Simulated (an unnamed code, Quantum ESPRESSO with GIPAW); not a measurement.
# Working through the 43Ca shielding tensor of CaC2

A GIPAW calculation (PBE, plane-wave PAW, Quantum ESPRESSO with GIPAW in a patched development version; no macroscopic shape term) gives this shielding tensor, in ppm and Cartesian axes, for one Ca site of CaC2 (atom 1; CaC10; site symmetry 4/mmm):

```
   1022.63        0.00        0.00
      0.00     1022.63        0.00
      0.00        0.00     1040.38
```

The cell is the I4/mmm form of a database entry, atoms relaxed, static and at 0 K.

**Task.** Find the isotropic shielding, the principal values, span and skew, and the reduced anisotropy and asymmetry.

1. The isotropic value is a third of the trace: (1022.63 + 1022.63 + 1040.38) / 3 = 1028.5 ppm.

2. Line positions depend to first order on the symmetric part alone, (σ + σᵀ)/2, which here differs from the tensor by rounding at most. Less the isotropic value it is

```
     -5.92        0.00        0.00
      0.00       -5.92        0.00
      0.00        0.00       11.83
```

3. For this traceless matrix D, let p = tr(D²)/6 = 35.01 and q = det(D)/2 = 207.1. With φ = arccos(q / p^(3/2)) / 3 = 0.00°, the eigenvalues are 2√p cos(φ + 120°·m): 11.8, -5.9 and -5.9. So σ11 = 1022.6, σ22 = 1022.6 and σ33 = 1040.4 ppm.

4. Span Ω = σ33 − σ11 = 17.8 ppm. Skew κ = 3(σ_iso − σ22)/Ω = 1.00.

5. In the Haeberlen order, zz is the value farthest from σ_iso (1040.4), yy the nearest (1022.6). The reduced anisotropy is σ_zz − σ_iso = 11.8 ppm and η = (σ_yy − σ_xx)/(σ_zz − σ_iso) = 0.00. η = 0 and κ = ±1 follow from the axis through the site.

6. From the shielding alone, a static powder pattern of a rigid site is 17.8 ppm wide, with its peak 17.8 ppm from the most shielded edge; the quadrupolar coupling of this nucleus reshapes it and can swamp it.

Wall times in the study that this comes from, which may hold more runs than are used here (PBE, CaC2, 3 atoms, k-mesh 9×9×9, cutoff 55 Ry), all on 2 MPI ranks of Arm Neoverse V2, shared host:

| program | run | wall time |
| --- | --- | --- |
| Quantum ESPRESSO's pw.x | SCF | 78 s |
| Quantum ESPRESSO's gipaw.x | NMR shieldings | 8.3 min |

Each time is that of one step. Some steps read the files of earlier runs, which need not all be listed here.

[Banner, clock, file and message-heading lines were taken out of the pw.x and gipaw.x logs.]

[Logs are printed without paths, hosts, clocks, repeated set-up lines and the standing remarks that a program may print on its own settings, such as how far it seeks lower states.]

[Hosts, paths, dates, database ids (printed as entryN), source tags and the programs' standing remarks are cut or masked in the printed files.]

[This study's Quantum ESPRESSO runs used a patched development version (8.0dev).]
